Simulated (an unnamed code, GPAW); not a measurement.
# Optical response of a layer of CaH2O2 (model structure), part 2 of 2

Wanted: the polarisability per area and the absorbance of a CaH2O2 (model structure) sheet. The structure is a model built here, which may or may not match a known phase. The cell is first relaxed with the unnamed code.

GPAW 26.7.0; DFT, RPBE, plane-wave PAW (GPAW data sets), scalar-relativistic, RPA, optical limit.

So far: Set-up; Relaxation.

## Step 3: Ground state

The self-consistent density comes first; it also tells whether there is a gap, which decides the occupations and the need for a Drude term.

This step: DFT, RPBE, plane-wave PAW (GPAW data sets), scalar-relativistic, ground state (GPAW 26.7.0).

The cell differs from the one that the last finished run ended in (c 32.502 → 19.977 Å).

gs.py reads:

```python
from ase import Atoms
from ase.dft.bandgap import bandgap
from gpaw import GPAW, PW, FermiDirac

atoms = Atoms(['Ca', 'O', 'O', 'H', 'H'],
              cell=[[3.689931028628, 0.001303049684, 0.000000000000],
                    [1.846093993800, 3.194922481067, 0.000000000000],
                    [0.000000000000, 0.000000000000, 19.977083800000]],
              scaled_positions=[[0.333333333333, 0.333333333333, 0.500000000000],
                                [0.000148375433, 0.000148375433, 0.557171623500],
                                [0.666518291233, 0.666518291233, 0.442828376500],
                                [0.000110016733, 0.000110016733, 0.605584618400],
                                [0.666556649933, 0.666556649933, 0.394415381600]],
              pbc=[True, True, False])
atoms.calc = GPAW(mode=PW(450), xc='RPBE', kpts={'size': (7, 7, 1), 'gamma': True},
                  occupations=FermiDirac(0.05), maxiter=150, txt='gs.txt')
print('energy (eV)', atoms.get_potential_energy())
print('Fermi level (eV)', atoms.calc.get_fermi_level())
print('valence electrons', atoms.calc.get_number_of_electrons())
print('gap (eV)', bandgap(atoms.calc, output=None)[0])
print('direct gap (eV)', bandgap(atoms.calc, direct=True, output=None)[0])
atoms.calc.write('gs.gpw')
```

Launch:

```sh
$ OMP_NUM_THREADS=1 python gs.py
```

Numbers of over 12 decimals in the logs are rounded to 6 here.

Log:

```text
__  _  _
 | _ |_)|_||  |
 |__||  | ||/\| - 26.7.0

Versions:
  Python: 3.12.14
  ASE:    3.29.0
  Numpy:  2.5.5
  Scipy:  1.18.1
  Libxc:  7.0.0

Input parameters:
  mode=PW(ecut=450.000000),
  kpts=MonkhorstPack(size=(7, 7, 1), gamma=True),
  maxiter=150,
  occupations=Occupations(name='fermi-dirac', width=0.05, fixmagmom=False),
  xc=XC(name='RPBE')

Diagonalizing LCAO Hamiltonian
Converting LCAO to pw mode

       H
       O
            Ca
                  O
                  H

Atoms  # Å, Bohr magnetons
|   | symbol |        x |        y |         z |    initial magnetic moments |
| 0 |     Ca | 1.845342 | 1.065409 |  9.988542 | ( 0.0000,  0.0000,  0.0000) |
| 1 |      O | 0.000821 | 0.000474 | 11.130664 | ( 0.0000,  0.0000,  0.0000) |
| 2 |      O | 3.689862 | 2.130343 |  8.846420 | ( 0.0000,  0.0000,  0.0000) |
| 3 |      H | 0.000609 | 0.000352 | 12.097815 | ( 0.0000,  0.0000,  0.0000) |
| 4 |      H | 3.690074 | 2.130465 |  7.879269 | ( 0.0000,  0.0000,  0.0000) |

Unit cell  # Å
| periodic |        x |        y |         z |   lengths |    angles |
|      yes | 3.689931 | 0.001303 |  0.000000 |  3.689931 | 90.000000 |
|      yes | 1.846094 | 3.194922 |  0.000000 |  3.689931 | 90.000000 |
|       no | 0.000000 | 0.000000 | 19.977084 | 19.977084 | 59.959533 |

Number of symmetries: 2
Symmetry operations  # r_c * U_cc + t_c -> r_c
|   | kind |            matrix            |
| 0 |  E   |  1, 0, 0,  0, 1, 0,  0, 0, 1 |
| 1 |  σ   |  0, 1, 0,  1, 0, 0,  0, 0, 1 |

BZ-sampling:
  Number of BZ points: 49
  Number of IBZ points: 16

  Monkhorst-Pack size: [7, 7, 1]
  Monkhorst-Pack shift: [0, 0, 0]

K-points  # in reciprocal-cell coordinates
|     |                                coordinates |     weight |
|   0 | (  0.00000000,   0.00000000,   0.00000000) | 0.02040816 |
|   1 | (  0.14285714,  -0.14285714,   0.00000000) | 0.04081633 |
|   2 | (  0.14285714,   0.00000000,   0.00000000) | 0.08163265 |
|   3 | (  0.14285714,   0.14285714,   0.00000000) | 0.04081633 |
|   4 | (  0.28571429,  -0.28571429,   0.00000000) | 0.04081633 |
|   5 | (  0.28571429,  -0.14285714,   0.00000000) | 0.08163265 |
|   6 | (  0.28571429,   0.00000000,   0.00000000) | 0.08163265 |
|   7 | (  0.28571429,   0.14285714,   0.00000000) | 0.08163265 |
|   8 | (  0.28571429,   0.28571429,   0.00000000) | 0.04081633 |
|   9 | (  0.42857143,  -0.42857143,   0.00000000) | 0.04081633 |
| ... |                                            |            |
|  15 | (  0.42857143,   0.42857143,   0.00000000) | 0.04081633 |

Plane wave coefficients: 5135
Cutoff: 450.000000 eV

Spin-components: 1 (collinear spins)
Bands:           15
Projectors:      21
Spin-degeneracy: 2
Datatype:        complex128

Parallelization:
  kpt:    1
  domain: 1
  band:   1

Density:
  Valence electrons: 24.0
  Components: 1
  Grid points: [20 20 98]
  Charge: 0.0  # |e|

Potential:
  Grid points: [20 20 98]

species:
  Ca:
    name:    Calcium
    id:
    Z:       20.0
    valence: 10
    core:    10
    charge:  0.0  # [|e|]
    compensation charges:
      type: gauss
      rc: 0.37  # [Å]
      lmax: 2
    cutoffs:
      filter: 2.10  # [Å]
      core: 1.17  # [Å]
    projectors
    | kind |    occ | energy [eV] | rcut [Å] |
    |   3s |  2.000 |     -47.195 |    1.175 |
    |   4s |  2.000 |      -3.734 |    1.175 |
    |   3p |  6.000 |     -28.058 |    1.154 |
    |    p |        |      -0.847 |    1.154 |
    |    d |        |       0.000 |    0.937 |

    Using partial waves for Ca as LCAO basis

  O:
    name:    Oxygen
    id:
    Z:       8.0
    valence: 6
    core:    2
    charge:  0.0  # [|e|]
    compensation charges:
      type: gauss
      rc: 0.21  # [Å]
      lmax: 2
    cutoffs:
      filter: 1.17  # [Å]
      core: 0.83  # [Å]
    projectors
    | kind |    occ | energy [eV] | rcut [Å] |
    |   2s |  2.000 |     -24.041 |    0.688 |
    |   2p |  4.000 |      -8.984 |    0.598 |
    |    s |        |       3.170 |    0.688 |
    |    p |        |      18.228 |    0.598 |
    |    d |        |       0.000 |    0.619 |

    Using partial waves for O as LCAO basis

  H:
    name:    Hydrogen
    id:
    Z:       1.0
    valence: 1
    core:    0
    charge:  0.0  # [|e|]
    compensation charges:
      type: gauss
      rc: 0.15  # [Å]
      lmax: 2
    cutoffs:
      filter: 0.85  # [Å]
      core: 0.53  # [Å]
    projectors
    | kind |    occ | energy [eV] | rcut [Å] |
    |   1s |  1.000 |      -6.572 |    0.476 |
    |    s |        |      20.639 |    0.476 |
    |    p |        |       0.000 |    0.476 |

    Using partial waves for H as LCAO basis

Reference energy: -22626.709297  # eV

eigensolver:
  PPCG
  Converge bands: occupied
  niter=2

density mixing:
  MSR1-Mixer
  Pratt-step length: 0.05
  Maximum mixing coefficient: 0.75
  Old densities: 10
  SVD Regularization: 0.005
  Good broyden scale: 1.0
  Trust region scale: 1.0
  Backstep threshold: 4.0
  History deletion threshold: 6.0
  Fourier metric: weight=20.0, sigma=0.015

occupation numbers:
  Fermi-Dirac:
    width: 0.0500  # eV

poisson solver:
  ecut: 3600.000000  # eV

xc functional:
  name: RPBE with 2 nearest neighbor stencil

convergence criteria:
- Maximum [total energy] change in last 3 cyles: 0.0005 eV / valence electron
- Maximum integral of absolute [dens]ity change: 0.0001 electrons / valence electron
- Maximum integral of absolute [eigenst]ate change: 4e-08 eV^2 / valence electron
maximum number of iterations: 150

SCF iterations
|iter     |      energy | eigst |  dens |
|iter:   1||  -28.891817 | +0.17 |       |
|iter:   2||  -28.075918 | -1.31 | -0.83 |
|iter:   3||  -25.689922 | -0.44 | -0.88 |
|iter:   4||  -25.690388 | -1.74 | -1.36 |
|iter:   5||  -25.700191c| -2.59 | -1.67 |
|iter:   6||  -25.701903c| -3.79 | -2.51 |
|iter:   7||  -25.702454c| -4.65 | -2.82 |
|iter:   8||  -25.702507c| -5.46 | -3.37 |
|iter:   9||  -25.702510c| -6.54 | -4.17c|
|iter:  10||  -25.702510c| -7.54c| -4.63c|

Converged in 10 steps
Energy contributions relative to reference atoms: (reference = -22626.709297)

Energy contributions:
  Kinetic:          18.624316
  Coulomb:         -17.193441
  Zero:             -0.629537
  External:          0.000000
  Xc:              -26.503848
  Entropy:          -0.000000
  Spinorbit:         0.000000
  ----------------------------
  Free energy:     -25.702510
  Extrapolated:    -25.702510

dipole moment: (-20.249530, -11.691072, 0.000003)  # |e|*Ang

Fermi level: -2.464
Eigenvalues  # (at kpt = [0.000, 0.000, 0.000])
| band index |      eig [eV] | occ [0-2] |
|          0 |       -40.998 |     2.000 |
|        ... |               |           |
|          4 |       -20.701 |     2.000 |
|          5 |       -20.141 |     2.000 |
|          6 |        -8.499 |     2.000 |
|          7 |        -7.495 |     2.000 |
|          8 |        -4.360 |     2.000 |
|          9 |        -4.358 |     2.000 |
|         10 |        -3.511 |     2.000 |
|         11 |        -3.510 |     2.000 |
|         12 |         0.142 |     0.000 |
|         13 |         0.484 |     0.000 |
|         14 |         1.394 |     0.000 |

Gap: 3.651 eV
Transition (v -> c):
  (s=0, k=0, n=11, [0.00, 0.00, 0.00]) -> (s=0, k=0, n=12, [0.00, 0.00, 0.00])
No difference between direct/indirect transitions
vacuum-level: 1.401  # V

--- standard output ---
energy (eV) -25.702510
Fermi level (eV) -2.463698
valence electrons 24.0
gap (eV) 3.651074
direct gap (eV) 3.651074
```

Numbers from this step:

| Item | Value |
| --- | --- |
| energy | -25.70 eV |
| Fermi energy | -2.464 eV |
| gap on the k-mesh | 3.651 eV |
| direct gap on the mesh | 3.651 eV |
| electrons | 24 |

There is a gap, 3.65 eV on this mesh (points off the mesh can give less), so no carriers' term is needed.

## Step 4: Bands for the response

At the fixed density, many empty bands are solved on the mesh of the response, since the spectrum sums over them.

This step: DFT, RPBE, plane-wave PAW (GPAW data sets), scalar-relativistic, bands at fixed density (GPAW 26.7.0).

nscf.py reads:

```python
from ase.dft.bandgap import bandgap
from gpaw import GPAW, FermiDirac

calc = GPAW('gs.gpw').fixed_density(kpts={'size': (18, 18, 1), 'gamma': True}, nbands=65, convergence={'bands': 59},
                                    occupations=FermiDirac(0.001), txt='nscf.txt')
print('gap (eV)', bandgap(calc, output=None)[0])
print('direct gap (eV)', bandgap(calc, direct=True, output=None)[0])
print('top band over the Fermi level (eV)', min(calc.get_eigenvalues(kpt=k)[58] for k in range(len(calc.get_ibz_k_points()))) - calc.get_fermi_level())
calc.write('full.gpw', mode='all')
```

Launch:

```sh
$ OMP_NUM_THREADS=1 python nscf.py
```

Log:

```text
Diagonalizing LCAO Hamiltonian
Converting LCAO to pw mode
convergence criteria:
- Maximum integral of absolute [eigenst]ate change: 4e-08 eV^2 / valence electron
maximum number of iterations: 150

SCF iterations
|iter     |      energy | eigst |  dens |
|iter:   1||             | +3.67 |       |
|iter:   2||             | +2.30 |       |
|iter:   3||             | +1.12 |       |
|iter:   4||             | -0.35 |       |
|iter:   5||             | -1.44 |       |
|iter:   6||             | -2.41 |       |
|iter:   7||             | -3.20 |       |
|iter:   8||             | -4.06 |       |
|iter:   9||             | -4.74 |       |
|iter:  10||             | -5.49 |       |
|iter:  11||             | -6.06 |       |
|iter:  12||             | -6.66 |       |
|iter:  13||             | -7.21 |       |
|iter:  14||             | -7.60c|       |
SCF steps: 14
  __  _  _
 | _ |_)|_||  |
 |__||  | ||/\| - 26.7.0

Versions:
  Python: 3.12.14
  ASE:    3.29.0
  Numpy:  2.5.5
  Scipy:  1.18.1
  Libxc:  7.0.0

Input parameters:
  mode=PW(ecut=450.000000),
  convergence={'bands': 59},
  gpts=array([20, 20, 98]),
  kpts=MonkhorstPack(size=(18, 18, 1), gamma=True),
  maxiter=150,
  nbands=65,
  occupations=Occupations(name='fermi-dirac', width=0.001, fixmagmom=False),
  parallel={},
  xc=XC(name='RPBE')

--- standard output ---
gap (eV) 3.651074
direct gap (eV) 3.651074
top band over the Fermi level (eV) 19.963690
```

## Step 5: Dielectric function, RPA

Transitions between filled and empty bands, summed over the zone, give the optical response, so mesh, band count and broadening shape it.

The induced potential is part of this response.

This step: DFT, RPBE, plane-wave PAW (GPAW data sets), scalar-relativistic, RPA, optical limit (GPAW 26.7.0).

df.py reads:

```python
from gpaw.response.df import DielectricFunction

df = DielectricFunction('full.gpw', frequencies={'type': 'nonlinear', 'domega0': 0.03, 'omega2': 8},
                        ecut=50,
                        eta=0.1,
                        nbands=59,
                        truncation='2D',
                        txt='df.txt')
for direction in ['x', 'y', 'z']:
    df.get_polarizability(xc='RPA', direction=direction, filename=f'df_{direction}.csv')
```

Launch:

```sh
$ OMP_NUM_THREADS=1 python df.py
```

Log:

```text
Using integrator: PointIntegrator
NonLinearFrequencyDescriptor(from 0.000 to 60.499 eV, 489 points)
Nonperiodic BCs:  [False False  True]
Using integrator: PointIntegrator
NonLinearFrequencyDescriptor(from 0.000 to 60.499 eV, 489 points)
Nonperiodic BCs:  [False False  True]

Calculating chi0 body with:
    Ground state adapter containing:
    Number of spins: 1
    Number of kpoints: 324
    Number of irreducible kpoints: 91
    Number of completely occupied states: 12
    Number of partially occupied states: 12

    Linear response parametrization:
    q_c: [0.0, 0.0, 0.0]
    Number of frequency points: 489
    Planewave cutoff: 50.0
    Number of bands: 59
    Number of planewaves: 179
    Broadening (eta): 0.1

Integrating chi0 body.

Symmetries of q_c:
    Direct symmetries (Uq -> q): 2
    Indirect symmetries (TUq -> q): 2
In total 4 allowed symmetries.

91 groups of equivalent kpoints. 71.913580% reduction.

Integral kind: spectral function

Calculating chi0 optical extensions with:
    Ground state adapter containing:
    Number of spins: 1
    Number of kpoints: 324
    Number of irreducible kpoints: 91
    Number of completely occupied states: 12
    Number of partially occupied states: 12

    Linear response parametrization:
    Number of frequency points: 489
    Planewave cutoff: 50.0
    Number of bands: 59
    Number of planewaves: 179
    Broadening (eta): 0.1
Integrating chi0 head and wings.

Symmetries of q_c:
    Direct symmetries (Uq -> q): 2
    Indirect symmetries (TUq -> q): 2
In total 4 allowed symmetries.

91 groups of equivalent kpoints. 71.913580% reduction.

Integral kind: spectral function wings
```

Numbers from this step:

- static polarisability along x: 0.5600 Å
- strongest absorbance peak: 9.912 eV
- peak absorbance: 7.781 %

The absorbance of the free sheet, E ∥ x or y has structure finer than the step of the table below, so its rows give means over 1 eV, whole bins alone (the curve runs from 0 to 19.9 eV). Peaks (eV: height): 9.9: 7.77, 13.9: 4.39, 18.7: 3.50.

Values under the direct gap are tails of Lorentzian lines. The absorbance of the free sheet, E ∥ x or y by photon energy; means over each step:

photon energy (eV), absorbance of the free sheet, E ∥ x or y (%) and a bar:
```
        1       0.00 
        2       0.01 
        3       0.04 
        4       0.55 ##
        5       0.74 ###
        6       0.93 ####
        7       2.46 ###########
        8       3.98 #################
        9       4.29 ###################
       10       6.83 ##############################
       11       3.46 ###############
       12       3.10 ##############
       13       3.11 ##############
       14       3.75 ################
       15       2.87 #############
       16       2.54 ###########
       17       2.59 ###########
       18       2.91 #############
       19       3.24 ##############
```

The Im polarisability per area has structure finer than the step of the table below, so its rows give means over 0.5 eV, whole bins alone (the curve runs from 0 to 19.9 eV). Peaks (eV: height): E ∥ x or y 7.97: 0.904, 9.89: 1.34, 13.77: 0.522; E ∥ z 12.34: 0.338, 13.17: 0.319, 15.73: 0.289, 19.57: 0.324.

Values under the direct gap are tails of Lorentzian lines. Im polarisability per area against photon energy; means over each step:

| photon energy (eV) | E ∥ x or y (Å) | E ∥ z (Å) |
| --- | --- | --- |
| 0.5 | 8.8e-4 | 1.1e-4 |
| 1.0 | 0.00185 | 2.3e-4 |
| 1.5 | 0.00305 | 3.5e-4 |
| 2.0 | 0.00472 | 5.0e-4 |
| 2.5 | 0.00759 | 6.7e-4 |
| 3.0 | 0.0149 | 9.2e-4 |
| 3.5 | 0.0934 | 0.00139 |
| 4.0 | 0.251 | 0.00409 |
| 4.5 | 0.198 | 0.0133 |
| 5.0 | 0.246 | 0.0199 |
| 5.5 | 0.241 | 0.0233 |
| 6.0 | 0.226 | 0.0255 |
| 6.5 | 0.336 | 0.0269 |
| 7.0 | 0.543 | 0.0291 |
| 7.5 | 0.796 | 0.0403 |
| 8.0 | 0.856 | 0.0737 |
| 8.5 | 0.709 | 0.0692 |
| 9.0 | 0.777 | 0.0672 |
| 9.5 | 0.976 | 0.0934 |
| 10.0 | 1.26 | 0.117 |
| 10.5 | 0.842 | 0.155 |
| 11.0 | 0.467 | 0.166 |
| 11.5 | 0.481 | 0.178 |
| 12.0 | 0.417 | 0.265 |
| 12.5 | 0.373 | 0.322 |
| 13.0 | 0.396 | 0.296 |
| 13.5 | 0.423 | 0.253 |
| 14.0 | 0.461 | 0.221 |
| 14.5 | 0.350 | 0.189 |
| 15.0 | 0.303 | 0.187 |
| 15.5 | 0.292 | 0.228 |
| 16.0 | 0.248 | 0.249 |
| 16.5 | 0.237 | 0.211 |
| 17.0 | 0.255 | 0.201 |
| 17.5 | 0.241 | 0.203 |
| 18.0 | 0.266 | 0.199 |
| 18.5 | 0.284 | 0.225 |
| 19.0 | 0.275 | 0.291 |
| 19.5 | 0.263 | 0.315 |

Re polarisability per area against photon energy:

| photon energy (eV) | E ∥ x or y (Å) | E ∥ z (Å) |
| --- | --- | --- |
| 0.0 | 0.560 | 0.239 |
| 0.5 | 0.562 | 0.239 |
| 1.0 | 0.569 | 0.240 |
| 1.5 | 0.581 | 0.241 |
| 2.0 | 0.600 | 0.243 |
| 2.5 | 0.629 | 0.246 |
| 3.0 | 0.680 | 0.250 |
| 3.5 | 0.804 | 0.256 |
| 4.0 | 0.688 | 0.265 |
| 4.5 | 0.635 | 0.273 |
| 5.0 | 0.670 | 0.273 |
| 5.5 | 0.650 | 0.273 |
| 6.0 | 0.728 | 0.277 |
| 6.5 | 0.856 | 0.286 |
| 7.0 | 1.000 | 0.298 |
| 7.5 | 0.723 | 0.319 |
| 8.0 | 0.516 | 0.318 |
| 8.5 | 0.393 | 0.291 |
| 9.0 | 0.570 | 0.330 |
| 9.5 | 0.490 | 0.339 |
| 10.0 | -0.00154 | 0.345 |
| 10.5 | -0.528 | 0.361 |
| 11.0 | -0.219 | 0.318 |
| 11.5 | -0.120 | 0.354 |
| 12.0 | -0.110 | 0.381 |
| 12.5 | -0.0423 | 0.248 |
| 13.0 | -0.0410 | 0.227 |
| 13.5 | 0.0345 | 0.175 |
| 14.0 | -0.169 | 0.146 |
| 14.5 | -0.143 | 0.178 |
| 15.0 | -0.0975 | 0.199 |
| 15.5 | -0.108 | 0.246 |
| 16.0 | -0.0941 | 0.152 |
| 16.5 | -0.0706 | 0.147 |
| 17.0 | -0.0390 | 0.195 |
| 17.5 | -0.0389 | 0.163 |
| 18.0 | -0.0116 | 0.199 |
| 18.5 | -0.0281 | 0.226 |
| 19.0 | -0.0744 | 0.223 |
| 19.5 | -0.0665 | 0.167 |

## Step 6: Results

```json
{
 "static polarisability along x": "0.560 Å",
 "strongest absorbance peak": "9.91 eV",
 "peak absorbance": "7.78 %"
}
```

**Reading.** At this level (RPBE, RPA) the CaH2O2 sheet has a static in-plane polarisability of 0.56 Å and absorbs 0.0 % of green light at normal incidence. In the base run the highest peak of the absorbance is 7.8 % of normally incident light, at 9.91 eV (E ∥ x, up to 20 eV). On the mesh the gap is 3.65 eV and the least direct gap 3.65 eV. Excitons and phonon-assisted transitions are missing; RPBE gaps are as a rule too small, which pulls the onset down and the polarisability up. The sum runs over mesh points, so small or evenly spaced maxima can still be ripples of the mesh. The curves end at 20 eV, about where the summed bands run out. GPAW gives the polarisability directly, with the Coulomb interaction cut off across the sheet. In this version of GPAW the matrix elements of the optical limit are incomplete, which can lower ε − 1 by up to a tenth where first-row anions or d states rule, and shift it by more in d metals.

[Machine, clock and banner lines and Python warnings are left out of the logs.]

[Logs are printed without paths, hosts, clocks, repeated set-up lines and the standing remarks that a program may print on its own settings, such as how far it seeks lower states.]

[Hosts, paths, dates, database ids (printed as entryN), source tags and the programs' standing remarks are cut or masked in the printed files.]
